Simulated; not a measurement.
# Calculated records

## Relaxing a frame of liquid aqueous KCl from 333 K (171 atoms)

The cell holds 171 atoms: 53 O, 106 H, 6 K and 6 Cl. Cell: a = 12.034 Å, b = 12.144 Å, c = 12.534 Å, α = 94.6°, β = 92.0°, γ = 89.9°. 53 H2O, 6 K+, 6 Cl- placed at random, at 1.2 g/cm^3; overlaps pushed apart, then 10 ps at 433 K with Joung-Cheatham ions (J. Phys. Chem. B 112, 9020 (2008)); SPC/E water (Berendsen, Grigera and Straatsma, J. Phys. Chem. 91, 6269 (1987)). Snapshot after 20 ps at 333 K and fixed volume. The density is a measured one.; then relaxed.

- method: Kohn-Sham DFT, PBEsol, PAW (set soft_2), plane waves
- program: unnamed code
- settings of one run: cutoff 420 eV, 1×1×1 k-mesh, Fermi-Dirac occupations, smearing width 0.025 eV, threads 4, repeats 1×1×1
- cost: 4 runs, 19 min in all on 4 threads of Intel Xeon Platinum 8375C at 2.90GHz (Ice Lake), shared host (the runs of this entry)
- notes: One k-point samples the zone, so gaps and level spacings can miss the band edges. The program’s warnings: xc potential rough in thin density. The highest filled and lowest empty levels differ by 4.75 eV (at Γ alone); a semilocal functional tends to put such gaps too low. In a disordered cell it changes from sample to sample and from frame to frame. Only the Γ point is sampled, in a cell whose shortest periodic width is 12 Å.
- energy change in the relaxation: -64.8 meV/atom
- r.m.s. displacement: 0.736 Å
- largest displacement: 2.307 Å
- free energy per atom: -274.2714 eV/atom
- pressure: 0.002567 GPa
- r.m.s. force component: 0.00399 eV/Å
- spacing of highest filled and lowest empty level: 4.746 eV
- wall time of the 4 DFT runs: 19 min

Relaxation lowers the energy by 64.8 meV/atom and moves atoms by 0.74 Å r.m.s.; the r.m.s. force component goes from 0.47 to 0.0040 eV/Å, the pressure goes from -2.2 to 0.0026 GPa, and the gap from 3.75 to 4.75 eV. Displacements are taken in the final cell, so they leave out its strain. The cell shrank by 6.1 % in volume.

[Hosts, paths, dates, database ids (printed as entryN), source tags and the programs' standing remarks are cut or masked in the printed files.]
